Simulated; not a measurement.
# La2O3 (P-3m1): the host for defect calculations

Aim: the runs on the perfect crystal La2O3 (P-3m1) that a defect calculation needs first.

Main program and level: unnamed code; plane-wave PAW DFT, PBE; single point of the host's primitive cell on a dense mesh; PAW set soft_1, in the first sound run; inputs show where later runs differ.

## (1) Starting point

It takes space group P-3m1 (No. 164, trigonal). Conventional cell: a = 3.941 Å, b = 3.941 Å, c = 6.188 Å, α = 90.00°, β = 90.00°, γ = 120.00°. La has 7 O at 2.37 to 2.74 Å nearest. Nearest to O lie 4 La at 2.37 to 2.46 Å. Nearest to O lie 6 La at 2.74 Å. Farther neighbours and most contacts between anions are not listed.

## (2) Primitive cell on a dense mesh

A dense mesh gives the host's converged energy, against which the supercell's sampling is tested.

dense/input.yaml reads:

```yaml
crystal:
  lattice:
    - [3.9405726823, -2.89e-08, 0.0]
    - [-1.9702863161, 3.4126360628, 0.0]
    - [0.0, 0.0, 6.1878595037]
  atoms:
    - { symbol: La, position: [0.6666666667, 0.3333333333, 0.7526292119] }
    - { symbol: La, position: [0.3333333333, 0.6666666667, 0.2473707881] }
    - { symbol: O, position: [0.6666666667, 0.3333333333, 0.3546877271] }
    - { symbol: O, position: [0.3333333333, 0.6666666667, 0.6453122729] }
    - { symbol: O, position: [0.0, 0.0, 0.0] }
basis:
  ecutwfc: 420
  xc_grid: 2
hamiltonian:
  xc: pbe
  pseudopotentials: { kind: paw, paw: { folder: soft_1 } }
kpoints:
  mp_grid: { grid: [8, 8, 5] }
scf:
  occupations: { method: fermi_dirac, width: 0.01 }
  max_iter: 80
```

Command:

```console
$ dft run input.yaml --threads 4 --pin off --max-ram 7536MiB --backend cpu --events-out ev --progress --plain --runs-dir out
```

Numbers of over 12 decimals in the logs are rounded to 6 here.

The log of the run:

```text
Engine: dft, aarch64-unknown-linux-gnu
Pseudopotentials: kind: paw
Pseudopotential: La, paw, valence charge 11, recommended cutoff 420 eV (normal), soft_1/La.paw
Pseudopotential: O, paw, valence charge 6, recommended cutoff 420 eV (normal), soft_1/O.paw
Functional definition: PBE
  parameter kappa = 0.804
  parameter beta = 0.066725
  exchange = pbe_x(kappa = kappa, mu = beta*pi^2/3)
  correlation = pbe_c(beta = beta)
Crystal: 5 atoms, lattice volume = 83.213 Å³
Basis set: ecut = 420 eV, 1665 PW (Γ), exchange–correlation on 54×54×90 points (8 copies of the dense FFT grid, shifted against one another)
Bands: 25, of which v1, the nominal top of the filled ones, is band 20 counted from 1 (19 counted from 0)
Symmetry: 12 space group operations
Space group: P-3m1 (ITA 164), of the structure as read, at distance tolerance 4.4e-5 Å
k-points: 40 of 320
Non-local potential: La, projectors of the file, l = 0: 3, l = 1: 2, l = 2: 2, l = 3: 3
Non-local potential: O, projectors of the file, l = 0: 2, l = 1: 2, l = 2: 1
PAW form: soft (Blöchl's): semilocal exchange-correlation on the pseudo side does not see the compensation charge
PAW one-centre angular grid: La, 590 points (default); XC on 64 Gauss nodes
PAW one-centre angular grid: O, 110 points (default); XC on 64 Gauss nodes
Initial density: superposition of atomic densities (chi_scale 0.1, normalization cell, long waves kept (reshape's long-wave potential 0.03 eV rms))
Initial wavefunctions: pseudopotential atomic-orbital guess
Functional: x = pbe(κ = 0.804, μ = 0.219515), c = pbe(β = 0.066725)
SCF iter   1: F=—  HF=-14212.872398 eV  |F-HF|=—  |Δ(HF+E_count)|=         —  Δρ=6.19e-2  dr2=3.02e0  ethr=3.10e-3  ⟨swp⟩=5.2  Hψ=4456  notcnv=0
preconditioner: auto → Resta (q_TF=auto, 2.415 Å⁻¹)  ε∞=5.4  [insulator: Δε(μ)=2.938 eV  Ē_g=11.590 eV  σ=0.010 eV  W_gap=1.00  n_scr=22 (ndim 8)  ℏωp=24.4 eV  f_vac=0.000  D(μ)=0.00/eV (n_scr^D=0)  ε∞_Penn≈5.4]
SCF iter   2: F=—  HF=-14212.555298 eV  |F-HF|=—  |Δ(HF+E_count)|=   3.17e-1  Δρ=3.11e-2  dr2=1.01e0  ethr=3.10e-3  ⟨swp⟩=5.5  Hψ=2601  notcnv=0  defer=42
SCF iter   3: F=—  HF=-14212.470770 eV  |F-HF|=—  |Δ(HF+E_count)|=   8.45e-2  Δρ=1.62e-2  dr2=2.78e-1  ethr=2.52e-3  ⟨swp⟩=2.4  Hψ=1700  notcnv=0  defer=40
SCF iter   4: F=—  HF=-14212.489487 eV  |F-HF|=—  |Δ(HF+E_count)|=   1.87e-2  Δρ=5.82e-3  dr2=3.58e-2  ethr=6.95e-4  ⟨swp⟩=5.1  Hψ=2388  notcnv=0  defer=41
SCF iter   5: F=—  HF=-14212.495028 eV  |F-HF|=—  |Δ(HF+E_count)|=   5.54e-3  Δρ=3.57e-3  dr2=1.08e-2  ethr=8.95e-5  ⟨swp⟩=5.1  Hψ=2159  notcnv=0  defer=40
SCF iter   6: F=—  HF=-14212.495625 eV  |F-HF|=—  |Δ(HF+E_count)|=   5.97e-4  Δρ=1.00e-3  dr2=8.85e-4  ethr=2.71e-5  ⟨swp⟩=3.1  Hψ=1612  notcnv=0  defer=1
automatic band count: iteration 6 solves 24 bands in place of 25: the levels show a gap, and the empty bands left out lie too high to hold charge; the band table lists the bands solved (type scf.n_extra_bands for more)
SCF iter   7: F=—  HF=-14212.497166 eV  |F-HF|=—  |Δ(HF+E_count)|=   1.54e-3  Δρ=2.09e-4  dr2=4.74e-5  ethr=2.21e-6  ⟨swp⟩=4.2  Hψ=2105  notcnv=0  defer=2
SCF iter   8: F=—  HF=-14212.497237 eV  |F-HF|=—  |Δ(HF+E_count)|=   7.04e-5  Δρ=5.56e-5  dr2=3.44e-6  ethr=1.19e-7  ⟨swp⟩=2.3  Hψ=1874  notcnv=0  defer=1
SCF iter   9: F=—  HF=-14212.497239 eV  |F-HF|=—  |Δ(HF+E_count)|=   2.82e-6  Δρ=1.80e-5  dr2=2.95e-7  ethr=8.60e-9  ⟨swp⟩=2.4  Hψ=1830  notcnv=0
SCF iter  10: F=-14212.497240 eV  HF=-14212.497240 eV  |F-HF|=4.64e-9  |Δ(HF+E_count)|=   5.81e-8  Δρ=2.67e-6  dr2=8.45e-9  ethr=2.50e-10  ⟨swp⟩=3.0  Hψ=2385  notcnv=0
SCF 1 converged in 10 iterations: F = -14212.497240 eV  dr2 = 8.45e-9
  greatest PAW one-centre occupation: 0.971 electrons in one spin orbital (limit 2), on the La atom at site 1 (counted from 0), in its partial waves of l = 0
SCF converged after 10 iterations
Free energy (F): -14212.497240 eV
Harris-Foulkes:  -14212.497240 eV  (|F-HF|=4.64e-9)
Internal energy: -14212.497240 eV  (E = F + TS)
E sigma→0 (E₀):  -14212.497240 eV
Fermi energy:    11.311270 eV
--- Per-component energies (eV) ---
  E_band       = -18.637833
  E_kinetic    = 879.875624
  E_local      = -1516.170332  (includes V_loc(G=0)·N_el)
  E_nonlocal   = 331.260422
  E_hartree    = 565.189978
  E_xc         = -503.916587
  E_vxc        = -568.401394  (∫ρ·V_xc dr)
  E_paw        = -11320.966662  (= ΣΔE_a)
  E_vpaw       = -275.586012  (= ΣTr[D̂ρ^β])
  E_aug_tail   = 0.002256  (compensation charges beyond the density's cutoff)
  E_ewald      = -2647.771938
  E_smearing   = -0.000000  (= −TS)
  E_closure    = 0.000000  (closes the sum)
  Σ components = -14212.497240   (vs F -14212.497240, Δ=0.00e0)
```

Wall time 1.9 s (4 threads of Arm Neoverse V2, shared host); peak memory 0.4 GiB.

In the SCF lines HF is the Harris–Foulkes energy and dr2 the Hartree energy of the density residual, in eV; the loop may stop once dr2 is under the threshold and the program's other checks hold. Hψ counts applications of the Hamiltonian.

## (3) Self-consistent run

This step: plane-wave PAW DFT, PBE; single point of the defect-free supercell, a test of its k-points; PAW set soft_1.

System of this step: La2O3 (P-3m1). The cell holds 90 atoms: 36 La and 54 O. Its edges and angles: a = 11.822 Å, b = 11.822 Å, c = 12.376 Å, α = 90.0°, β = 90.0°, γ = 120.0°.

pristine.sampling/input.yaml reads:

```yaml
crystal:
  lattice:
    - [11.8217180469, -8.68e-08, 0.0]
    - [-5.9108589483, 10.2379081884, 0.0]
    - [0.0, 0.0, 12.3757190073]
  atoms:
    - { symbol: La, position: [0.2222222222, 0.1111111111, 0.376314606] }
    - { symbol: La, position: [0.1111111111, 0.2222222222, 0.123685394] }
    - { symbol: O, position: [0.2222222222, 0.1111111111, 0.1773438636] }
    - { symbol: O, position: [0.1111111111, 0.2222222222, 0.3226561364] }
    - { symbol: O, position: [0.0, 0.0, 0.0] }
    - { symbol: La, position: [0.2222222222, 0.1111111111, 0.876314606] }
    - { symbol: La, position: [0.1111111111, 0.2222222222, 0.623685394] }
    - { symbol: O, position: [0.2222222222, 0.1111111111, 0.6773438636] }
    - { symbol: O, position: [0.1111111111, 0.2222222222, 0.8226561364] }
    - { symbol: O, position: [0.0, 0.0, 0.5] }
    - { symbol: La, position: [0.2222222222, 0.4444444444, 0.376314606] }
    - { symbol: La, position: [0.1111111111, 0.5555555556, 0.123685394] }
    - { symbol: O, position: [0.2222222222, 0.4444444444, 0.1773438636] }
    - { symbol: O, position: [0.1111111111, 0.5555555556, 0.3226561364] }
    - { symbol: O, position: [0.0, 0.3333333333, 0.0] }
    - { symbol: La, position: [0.2222222222, 0.4444444444, 0.876314606] }
    - { symbol: La, position: [0.1111111111, 0.5555555556, 0.623685394] }
    - { symbol: O, position: [0.2222222222, 0.4444444444, 0.6773438636] }
    - { symbol: O, position: [0.1111111111, 0.5555555556, 0.8226561364] }
    - { symbol: O, position: [0.0, 0.3333333333, 0.5] }
    - { symbol: La, position: [0.2222222222, 0.7777777778, 0.376314606] }
    - { symbol: La, position: [0.1111111111, 0.8888888889, 0.123685394] }
    - { symbol: O, position: [0.2222222222, 0.7777777778, 0.1773438636] }
    - { symbol: O, position: [0.1111111111, 0.8888888889, 0.3226561364] }
    - { symbol: O, position: [0.0, 0.6666666667, 0.0] }
    - { symbol: La, position: [0.2222222222, 0.7777777778, 0.876314606] }
    - { symbol: La, position: [0.1111111111, 0.8888888889, 0.623685394] }
    - { symbol: O, position: [0.2222222222, 0.7777777778, 0.6773438636] }
    - { symbol: O, position: [0.1111111111, 0.8888888889, 0.8226561364] }
    - { symbol: O, position: [0.0, 0.6666666667, 0.5] }
    - { symbol: La, position: [0.5555555556, 0.1111111111, 0.376314606] }
    - { symbol: La, position: [0.4444444444, 0.2222222222, 0.123685394] }
    - { symbol: O, position: [0.5555555556, 0.1111111111, 0.1773438636] }
    - { symbol: O, position: [0.4444444444, 0.2222222222, 0.3226561364] }
    - { symbol: O, position: [0.3333333333, 0.0, 0.0] }
    - { symbol: La, position: [0.5555555556, 0.1111111111, 0.876314606] }
    - { symbol: La, position: [0.4444444444, 0.2222222222, 0.623685394] }
    - { symbol: O, position: [0.5555555556, 0.1111111111, 0.6773438636] }
    - { symbol: O, position: [0.4444444444, 0.2222222222, 0.8226561364] }
    - { symbol: O, position: [0.3333333333, 0.0, 0.5] }
    - { symbol: La, position: [0.5555555556, 0.4444444444, 0.376314606] }
    - { symbol: La, position: [0.4444444444, 0.5555555556, 0.123685394] }
    - { symbol: O, position: [0.5555555556, 0.4444444444, 0.1773438636] }
    - { symbol: O, position: [0.4444444444, 0.5555555556, 0.3226561364] }
    - { symbol: O, position: [0.3333333333, 0.3333333333, 0.0] }
    - { symbol: La, position: [0.5555555556, 0.4444444444, 0.876314606] }
    - { symbol: La, position: [0.4444444444, 0.5555555556, 0.623685394] }
    - { symbol: O, position: [0.5555555556, 0.4444444444, 0.6773438636] }
    - { symbol: O, position: [0.4444444444, 0.5555555556, 0.8226561364] }
    - { symbol: O, position: [0.3333333333, 0.3333333333, 0.5] }
    - { symbol: La, position: [0.5555555556, 0.7777777778, 0.376314606] }
    - { symbol: La, position: [0.4444444444, 0.8888888889, 0.123685394] }
    - { symbol: O, position: [0.5555555556, 0.7777777778, 0.1773438636] }
    - { symbol: O, position: [0.4444444444, 0.8888888889, 0.3226561364] }
    - { symbol: O, position: [0.3333333333, 0.6666666667, 0.0] }
    - { symbol: La, position: [0.5555555556, 0.7777777778, 0.876314606] }
    - { symbol: La, position: [0.4444444444, 0.8888888889, 0.623685394] }
    - { symbol: O, position: [0.5555555556, 0.7777777778, 0.6773438636] }
    - { symbol: O, position: [0.4444444444, 0.8888888889, 0.8226561364] }
    - { symbol: O, position: [0.3333333333, 0.6666666667, 0.5] }
    - { symbol: La, position: [0.8888888889, 0.1111111111, 0.376314606] }
    - { symbol: La, position: [0.7777777778, 0.2222222222, 0.123685394] }
    - { symbol: O, position: [0.8888888889, 0.1111111111, 0.1773438636] }
    - { symbol: O, position: [0.7777777778, 0.2222222222, 0.3226561364] }
    - { symbol: O, position: [0.6666666667, 0.0, 0.0] }
    - { symbol: La, position: [0.8888888889, 0.1111111111, 0.876314606] }
    - { symbol: La, position: [0.7777777778, 0.2222222222, 0.623685394] }
    - { symbol: O, position: [0.8888888889, 0.1111111111, 0.6773438636] }
    - { symbol: O, position: [0.7777777778, 0.2222222222, 0.8226561364] }
    - { symbol: O, position: [0.6666666667, 0.0, 0.5] }
    - { symbol: La, position: [0.8888888889, 0.4444444444, 0.376314606] }
    - { symbol: La, position: [0.7777777778, 0.5555555556, 0.123685394] }
    - { symbol: O, position: [0.8888888889, 0.4444444444, 0.1773438636] }
    - { symbol: O, position: [0.7777777778, 0.5555555556, 0.3226561364] }
    - { symbol: O, position: [0.6666666667, 0.3333333333, 0.0] }
    - { symbol: La, position: [0.8888888889, 0.4444444444, 0.876314606] }
    - { symbol: La, position: [0.7777777778, 0.5555555556, 0.623685394] }
    - { symbol: O, position: [0.8888888889, 0.4444444444, 0.6773438636] }
    - { symbol: O, position: [0.7777777778, 0.5555555556, 0.8226561364] }
    - { symbol: O, position: [0.6666666667, 0.3333333333, 0.5] }
    - { symbol: La, position: [0.8888888889, 0.7777777778, 0.376314606] }
    - { symbol: La, position: [0.7777777778, 0.8888888889, 0.123685394] }
    - { symbol: O, position: [0.8888888889, 0.7777777778, 0.1773438636] }
    - { symbol: O, position: [0.7777777778, 0.8888888889, 0.3226561364] }
    - { symbol: O, position: [0.6666666667, 0.6666666667, 0.0] }
    - { symbol: La, position: [0.8888888889, 0.7777777778, 0.876314606] }
    - { symbol: La, position: [0.7777777778, 0.8888888889, 0.623685394] }
    - { symbol: O, position: [0.8888888889, 0.7777777778, 0.6773438636] }
    - { symbol: O, position: [0.7777777778, 0.8888888889, 0.8226561364] }
    - { symbol: O, position: [0.6666666667, 0.6666666667, 0.5] }
basis:
  ecutwfc: 420
  xc_grid: 2
hamiltonian:
  xc: pbe
  pseudopotentials: { kind: paw, paw: { folder: soft_1 } }
kpoints:
  mp_grid: { grid: [1, 1, 1] }
scf:
  occupations: { method: fermi_dirac, width: 0.01 }
  max_iter: 80
```

The log of the run:

```text
[...]
Crystal: 90 atoms, lattice volume = 1497.829 Å³
Basis set: ecut = 420 eV, 29333 PW (Γ), exchange–correlation on 160×160×180 points (8 copies of the dense FFT grid, shifted against one another)
Bands: 450, of which v1, the nominal top of the filled ones, is band 360 counted from 1 (359 counted from 0)
Symmetry: 216 space group operations
[...]
k-points: 1
[...]
SCF iter   1: F=—  HF=-255831.745417 eV  |F-HF|=—  |Δ(HF+E_count)|=         —  Δρ=6.20e-2  dr2=5.45e1  ethr=3.10e-3  ⟨swp⟩=7.0  Hψ=1952  notcnv=0
[...]
SCF iter  10: F=-255824.982830 eV  HF=-255824.982830 eV  |F-HF|=1.33e-7  |Δ(HF+E_count)|=   1.16e-6  Δρ=2.51e-6  dr2=1.20e-7  ethr=1.39e-10  ⟨swp⟩=3.0  Hψ=1141  notcnv=0
SCF 1 converged in 10 iterations: F = -255824.982830 eV  dr2 = 1.20e-7
[...]
SCF converged after 10 iterations
Free energy (F): -255824.982830 eV
[...]
Internal energy: -255824.982830 eV  (E = F + TS)
E sigma→0 (E₀):  -255824.982830 eV
Fermi energy:    11.305712 eV
[...]
```

Run time: 18 s. Hardware: 4 threads; peak memory 2.3 GiB.

This step gave:

```
energy over dense mesh : -3.61e-4 eV/atom
```

(Part 1 of 3 ends here.)

[Logs are printed without paths, hosts, clocks, repeated set-up lines and the standing remarks that a program may print on its own settings, such as how far it seeks lower states.]

[Hosts, paths, dates, database ids (printed as entryN), source tags and the programs' standing remarks are cut or masked in the printed files.]

[Runs of the host that timed out are not shown.]

[For some hosts the program warned that the k-mesh of the response run may be too coarse for force constants and the static dielectric constant; such warnings are not always shown.]
